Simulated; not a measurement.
# Effective band structure of TiNb7Al24 (Ti on 12 % of the Nb sites, one arrangement), part 3 of 4

Wanted: the spectral function A(k,E) of TiNb7Al24 (Ti on 12 % of the Nb sites, one arrangement) along the parent's path.

DFT, PBE, plane-wave PAW, default files, scalar-relativistic (the session's first sound run).

So far: Starting point; Relaxing the atoms; Unfolding onto the small cell.

The structure was built from a prototype and need not be the compound's stable phase.

## 3. Unfolding onto the small cell (continued)

Sums over each group's atoms; left-over states aren't shared out by site. Site centres, by row:

```csv
group,element,shell,occupied states,centre of occupied part (eV),centre up to the window's top (eV)
Ti,Ti,4s,0.5095,-6.139,-3.42
Ti,Ti,3d,3.28,-1.689,0.07754
Nb,Nb,5s,3.449,-6.393,-3.704
Nb,Nb,4d,34.03,-2.347,-1.012
Al,Al,3s,18.83,-5.518,-4.114
Al,Al,3p,49,-3.772,-2.614
```

Window up to 2.7 eV. Shell moments, by row:

```csv
element,shell,occupied states an atom,centre of occupied part (eV),rms width of occupied part (eV),centre up to the window's top (eV),rms width up to the window's top (eV)
Al,3s,0.7847,-5.518,2.439,-4.114,3.654
Al,3p,2.042,-3.772,2.382,-2.614,3.08
Nb,5s,0.4927,-6.393,2.721,-3.704,4.474
Nb,5p*,0.2462,-3.364,2.444,-0.4633,3.073
Nb,4d,4.862,-2.347,1.737,-1.012,2.323
Ti,4s,0.5095,-6.139,2.741,-3.42,4.391
Ti,4p*,0.205,-3.125,2.355,-0.149,2.877
Ti,3d,3.28,-1.689,1.598,0.07754,2
```

Recipe: projected DOS times atomic cross section and asymmetry factor (linear light, 0° from the polarisation), occupied states only, Fermi edge at 20 K, a Lorentzian width of 0.2 eV growing by 0 eV per eV of binding energy, and a resolution of 0.35 eV. Curves are cut 10 eV under the photon energy, above any shell that the free atom's threshold puts out of reach, or at the lower edge of the window: 11.2 eV at 21.2 eV, 12.1 eV at 60 eV, 12.1 eV at 1486.7 eV and 12.1 eV at 9251.7 eV. A star in tables and legends marks shells that hold the states left over by the projection (0.9 % of the filled ones), a stand-in for orbitals that the files don't project on. Matrix elements of the solid and inelastic losses aren't modelled, nor non-dipole terms, which matter above 3 keV.

Share of each shell in the spectrum's area (%), by photon energy:

```csv
shell,21.2 eV,60 eV,1486.7 eV,9251.7 eV
Al 3s,3.2,16.7,26.0,57.2
Al 3p,0.9,26.7,5.0,1.3
Nb 5s,0.1,0.6,2.7,18.6
Nb 4d,92.0,36.4,64.7,20.1
Ti 4s,0.0,0.2,0.5,1.8
Ti 3d,3.6,19.4,0.7,0.1
```

Cross sections used, in Mb an electron:

```csv
shell,21.2 eV,60 eV,1486.7 eV,9251.7 eV
Al 3s,0.15,0.11,3.5e-4,2.9e-6
Al 3p,0.070,0.084,4.0e-5,5.9e-8
Nb 5s,0.024,0.022,2.0e-4,5.1e-6
Nb 4d,5.1,0.14,6.5e-4,1.1e-6
Ti 4s,0.081,0.043,2.3e-4,3.3e-6
Ti 3d,2.5,1.2,9.2e-5,4.2e-8
```

States with weight above 0.08 nearest the zero at Γ of the zone, within the window kept, -8.9 to 3.0 eV (levels that the program groups as degenerate share a row):

```csv
E (eV),"weight, total"
-2.74,1.00
-2.47,0.93
-2.00,1.33
-1.85,0.61
0.16,0.76
0.45,0.21
1.69,1.98
2.00,0.99
2.26,0.27
2.30,0.70
```

States with weight above 0.08 nearest the zero at X of the zone, within the window kept, -8.9 to 3.0 eV (levels that the program groups as degenerate share a row):

```csv
E (eV),"weight, total"
-2.74,0.49
-2.71,0.49
-2.62,0.99
-2.00,0.33
-1.85,0.63
1.65,0.50
1.70,0.46
1.81,0.50
1.88,0.43
2.67,0.49
```

States with weight above 0.08 nearest the zero at P of the zone, within the window kept, -8.9 to 3.0 eV (levels that the program groups as degenerate share a row):

```csv
E (eV),"weight, total"
-2.34,0.99
-2.23,0.95
-1.48,0.50
-1.32,0.43
0.65,0.49
0.65,0.50
1.66,0.50
1.70,0.46
1.81,0.50
1.88,0.43
```

The largest force component on a free atom is 0.003 eV/Å, so the atoms are at rest for these settings too. At the Fermi level the DOS is 7.12 states/eV a cell, and on the broadened curves Nb 4d holds 64 % of the total there.

## 4. An end member: TiAl3

Eigenvalues along a path through the zone show the dispersion between the points of the mesh.

System of this step: TiAl3. The structure is tetragonal, space group I4/mmm (No. 139). Conventional cell: a = 3.822 Å, b = 3.822 Å, c = 8.561 Å, α = 90.00°, β = 90.00°, γ = 90.00°. Ti has 12 Al at 2.70 to 2.87 Å nearest. Nearest to Al lie 8 Al at 2.70 to 2.87 Å and 4 Ti at 2.87 Å. Nearest to Al lie 4 Ti at 2.70 Å and 8 Al at 2.87 Å. Farther neighbours are not listed.

The pure end member fixes one end of the scale.

input.yaml reads:

```yaml
crystal:
  lattice:
    - [-1.9111067713, 1.9111067713, 4.2806687947]
    - [1.9111067713, -1.9111067713, 4.2806687947]
    - [1.9111067713, 1.9111067713, -4.2806687947]
  atoms:
    - { symbol: Ti, position: [0.0, 0.0, 0.0] }
    - { symbol: Al, position: [0.25, 0.75, 0.5] }
    - { symbol: Al, position: [0.75, 0.25, 0.5] }
    - { symbol: Al, position: [0.5, 0.5, 0.0] }
kpoints:
  mp_grid: { grid: [14, 14, 14] }
  band_path:
    path:
      - [0.0, 0.0, 0.0]
      - [0.0, 0.0, 0.5]
      - [0.25, 0.25, 0.25]
      - [0.0, 0.5, 0.0]
      - [0.0, 0.0, 0.0]
      - [0.5, 0.5, -0.5]
      - [0.29983, 0.70017, -0.29983]
    npoints: 11
scf:
  occupations: { method: fermi_dirac, width: 0.05 }
  n_extra_bands: 12
hamiltonian:
  xc: pbe
  pseudopotentials: { kind: paw }
output:
  forces: true
  stress: true
  dos:
    projected: true
    de: 0.05
    e_range: [-30, 12]
    nscf_kmesh: { grid: [20, 20, 20] }
  fatbands: true
```

On the command line:

```console
$ dft run input.yaml --threads 8 --pin off --max-ram 12288MiB --backend cpu --events-out ev --progress --plain --runs-dir out
```

Numbers of over 12 decimals in the logs are rounded to 6 here.

The program printed:

```text
[...]
Crystal: 4 atoms, lattice volume = 62.538 Å³
Basis set: ecut = 420 eV, 1203 PW (Γ), exchange–correlation on 72×72×72 points (8 copies of the dense FFT grid, shifted against one another)
Bands: 23, of which v1, the nominal top of the filled ones, is band 11 counted from 1 (10 counted from 0)
Symmetry: 16 space group operations
[...]
k-points: 244 of 2744
[...]
SCF iter   1: F=—  HF=-4113.762200 eV  |F-HF|=—  |Δ(HF+E_count)|=         —  Δρ=2.97e-3  dr2=7.60e-3  ethr=1.77e-3  ⟨swp⟩=5.2  Hψ=29033  notcnv=0  defer=178
[...]
SCF iter   7: F=-4113.760699 eV  HF=-4113.760699 eV  |F-HF|=2.75e-9  |Δ(HF+E_count)|=   3.06e-8  Δρ=1.60e-6  dr2=3.32e-9  ethr=4.76e-10  ⟨swp⟩=7.6  Hψ=24300  notcnv=0
SCF 1 converged in 7 iterations: F = -4113.760699 eV  dr2 = 3.32e-9
[...]
SCF converged after 7 iterations
Free energy (F): -4113.760699 eV
[...]
Internal energy: -4113.746215 eV  (E = F + TS)
E sigma→0 (E₀):  -4113.753457 eV
Entropy (-TS):   -0.014484 eV (-3.621 meV/atom)
Fermi energy:    9.713810 eV
[...]
--- Stress (GPa, compression-positive) ---
        2.094954       0.000000      -0.000000
        0.000000       2.094954      -0.000000
        0.000000       0.000000       2.124505
  P = ⅓ Tr σ = 2.1048 GPa (21.048 kbar)
--- Band table (eV; the first three rows and the last of 244) ---
  k-point 0: bands = [... 7 lower, 8.2968, 8.4761, 8.4761, 10.5456, 11.4533, 11.4533, 11.9360, 12.1782, ... 8 higher]
  k-point 1: bands = [... 7 lower, 8.1508, 8.1806, 8.4722, 10.0651, 11.5696, 11.6058, 11.7661, 12.4716, ... 8 higher]
  k-point 2: bands = [... 7 lower, 7.4676, 7.9093, 8.4628, 9.1613, 11.6078, 11.7740, 11.7953, 12.8142, ... 8 higher]
  k-point 243: bands = [... 7 lower, 8.7829, 8.7829, 9.4707, 10.4185, 10.4185, 10.6661, 12.7833, 14.4873, ... 8 higher]
```

Run time: 11 s. Hardware: 8 threads of Arm Neoverse N1, shared host; peak memory 0.71 GiB; 79 s of CPU time.

This step gave:

```yaml
free_energy: -4113.7607 eV
energy_at_zero_smearing: -4113.7535 eV
smearing_term_ts: 0.01448 eV
fermi_energy: 9.714 eV
pressure: 2.105 GPa
share_of_occupied_states_in_no_projected_shell: 0.0113 of the occupied states in the window
dos_at_the_fermi_level: 1.706 states/eV/cell
```

Electronic bands along the path, in eV, zero at the Fermi level; # counts the bands kept:

```csv
point,#3,#4,#5,#6,#7,#8,#9,#10
Γ,-2.63,-1.41,-1.24,-1.24,0.83,1.74,1.74,2.23
0.55 of the way,-3.33,-2.55,-2.33,-1.55,-1.21,1.79,2.10,2.21
X,-4.39,-3.77,-2.72,-2.21,-0.99,1.78,1.97,2.69
0.45 of the way,-4.53,-4.01,-2.48,-1.79,-1.21,1.72,1.78,1.97
P,-4.82,-4.27,-1.84,-1.84,-1.17,0.86,1.78,1.97
0.55 of the way,-3.18,-3.13,-2.02,-1.38,-0.19,1.17,1.86,2.64
N,-3.62,-2.96,-1.06,-0.26,0.51,1.83,2.08,2.73
0.55 of the way,-3.04,-2.02,-0.99,-0.92,-0.08,1.04,2.00,2.77
Γ,-2.63,-1.41,-1.24,-1.24,0.83,1.74,1.74,2.23
0.45 of the way,-1.71,-1.13,-1.13,-0.34,0.89,1.26,1.26,1.68
M,-2.01,-0.93,-0.93,-0.24,0.71,0.71,0.95,3.07
0.55 of the way,-4.11,-1.01,-0.93,0.18,0.75,0.96,1.26,3.69
S,-5.59,-1.08,-0.76,-0.62,0.57,1.62,2.11,3.05
```

Of the projections kept (Ti s, Ti d, Al s, Al p, not projected), the largest for each band there; the rest of the weight can lie on other orbitals:

```csv
point,#3,#4,#5,#6,#7,#8,#9,#10
Γ,Al p 0.98,Ti d 0.70,Al p 0.57,Al p 0.57,Ti d 0.96,Al p 0.93,Al p 0.93,Al p 0.64
X,Al s 0.70,Al p 0.99,Al p 0.97,Ti d 0.28,Ti d 0.62,Ti d 0.78,Ti d 0.99,Al p 0.81
P,Al s 0.54,Al p 0.86,Al p 0.60,Al p 0.60,Al p 0.50,Al p 0.48,Ti d 0.79,Ti d 0.99
N,Al p 0.66,Al p 0.55,Ti d 0.57,Ti d 0.75,Ti d 0.83,Ti d 0.93,Al p 0.93,Ti d 0.70
Γ,Al p 0.98,Ti d 0.70,Al p 0.57,Al p 0.57,Ti d 0.96,Al p 0.93,Al p 0.93,Al p 0.64
M,Ti d 0.66,Al p 0.99,Al p 0.99,Ti d 0.62,Ti d 0.93,Ti d 0.93,Ti d 0.97,Ti s 0.32
```

This run's widths, added to any smearing of the DOS itself: Gaussian 0.35 eV, Lorentzian 0.2 eV plus 0.08 an eV of depth. The intensity by binding energy, zero at the Fermi level; values in % of the maximum within 13 eV:

```csv
binding energy (eV),21.2 eV,40.8 eV,1486.7 eV,5414.7 eV,5950 eV
-1.0,3.03,3.07,3.79,3.65,3.60
-0.5,7.42,7.45,7.56,6.32,6.19
0.0,51.7,51.5,41.1,26.9,26.0
0.5,99.7,99.8,84.9,58.1,56.3
1.0,95.9,97.1,99.0,76.7,74.8
1.5,66.0,67.6,89.5,84.2,82.8
2.0,42.1,43.9,79.1,87.4,86.5
2.5,30.1,31.8,75.6,93.7,93.1
3.0,21.7,23.3,65.8,85.3,84.9
3.5,18.0,19.4,63.5,86.3,86.1
4.0,15.7,17.0,65.9,93.5,93.5
4.5,13.5,14.9,68.3,99.9,99.9
5.0,10.9,12.2,61.3,90.8,90.9
5.5,9.05,10.2,54.5,80.8,80.9
6.0,8.31,9.48,56.2,84.1,84.1
6.5,7.08,8.25,56.7,86.7,86.8
7.0,5.41,6.45,52.4,81.8,82.0
7.5,4.23,5.19,49.6,79.0,79.2
8.0,3.35,4.18,46.0,74.9,75.3
8.5,2.67,3.36,42.0,70.3,70.7
9.0,2.04,2.57,35.7,61.4,61.9
9.5,1.48,1.84,27.3,48.1,48.5
10.0,0.960,1.17,16.9,29.9,30.2
10.5,0.588,0.700,8.60,15.0,15.1
11.0,0.409,0.478,4.91,8.37,8.43
11.5,-,0.365,3.28,5.49,5.53
```

Maxima picked by a test of local sharpness, so broad peaks and shoulders can be missing; peaks within 0.45 eV of a curve's cut are left out. Valence peaks, by row:

```csv
photon energy (eV),binding energy (eV),height (% of the maximum within 13 eV),main shell,its share (%)
21.2,0.45,100,Ti 3d,97.51
40.8,0.45,100,Ti 3d,95.75
1487,6.3,57.36,Al 3s,74.67
1487,4.45,68.41,Al 3s,70.06
1487,1.1,100,Ti 3d,43.04
5415,6.4,87.04,Al 3s,82.37
5415,4.5,100,Al 3s,80.5
5415,2.55,94.04,Al 3s,77.49
5950,6.4,87.12,Al 3s,82.45
5950,4.5,100,Al 3s,80.64
5950,2.55,93.52,Al 3s,78.07
```

Recipe: projected DOS times atomic cross section and asymmetry factor (unpolarised light, 60° from the beam), occupied states only, Fermi edge at 300 K, a Lorentzian width of 0.2 eV growing by 0.08 eV per eV of binding energy, and a resolution of 0.35 eV. Curves are cut 10 eV under the photon energy, above any shell that the free atom's threshold puts out of reach, or at the lower edge of the window: 11.2 eV at 21.2 eV, 11.6 eV at 40.8 eV, 11.6 eV at 1486.7 eV, 11.6 eV at 5414.7 eV and 11.6 eV at 5950 eV. Matrix elements of the solid and inelastic losses aren't modelled, nor non-dipole terms, which matter above 3 keV.

How the area divides among the shells (%):

```csv
shell,21.2 eV,40.8 eV,1486.7 eV,5414.7 eV,5950 eV
Ti 4s,0.5,0.5,7.7,15.0,15.5
Ti 3d,89.8,84.6,17.9,3.0,2.6
Al 3s,4.8,5.7,58.2,75.7,76.1
Al 3p,4.8,9.1,15.6,5.9,5.4
```

Cross sections used, in Mb an electron:

```csv
shell,21.2 eV,40.8 eV,1486.7 eV,5414.7 eV,5950 eV
Ti 4s,0.081,0.061,2.3e-4,1.3e-5,1.0e-5
Ti 3d,2.5,2.0,9.2e-5,4.4e-7,3.0e-7
Al 3s,0.15,0.15,3.5e-4,1.3e-5,1.0e-5
Al 3p,0.070,0.10,4.0e-5,4.4e-7,3.1e-7
```

At the Fermi level the DOS is 1.71 states/eV a cell, and on the broadened curves Ti 3d holds 68 % of the total there.

(Part 3 of 4 ends here.)

[Logs are printed without paths, hosts, clocks, repeated set-up lines and the standing remarks that a program may print on its own settings, such as how far it seeks lower states.]

[Hosts, paths, dates, database ids (printed as entryN), source tags and the programs' standing remarks are cut or masked in the printed files.]

[Maps of the electrostatic potential energy from the program leave out the sawtooth potential of an applied field or a dipole correction, so their vacuum need not be flat; work functions include it.]
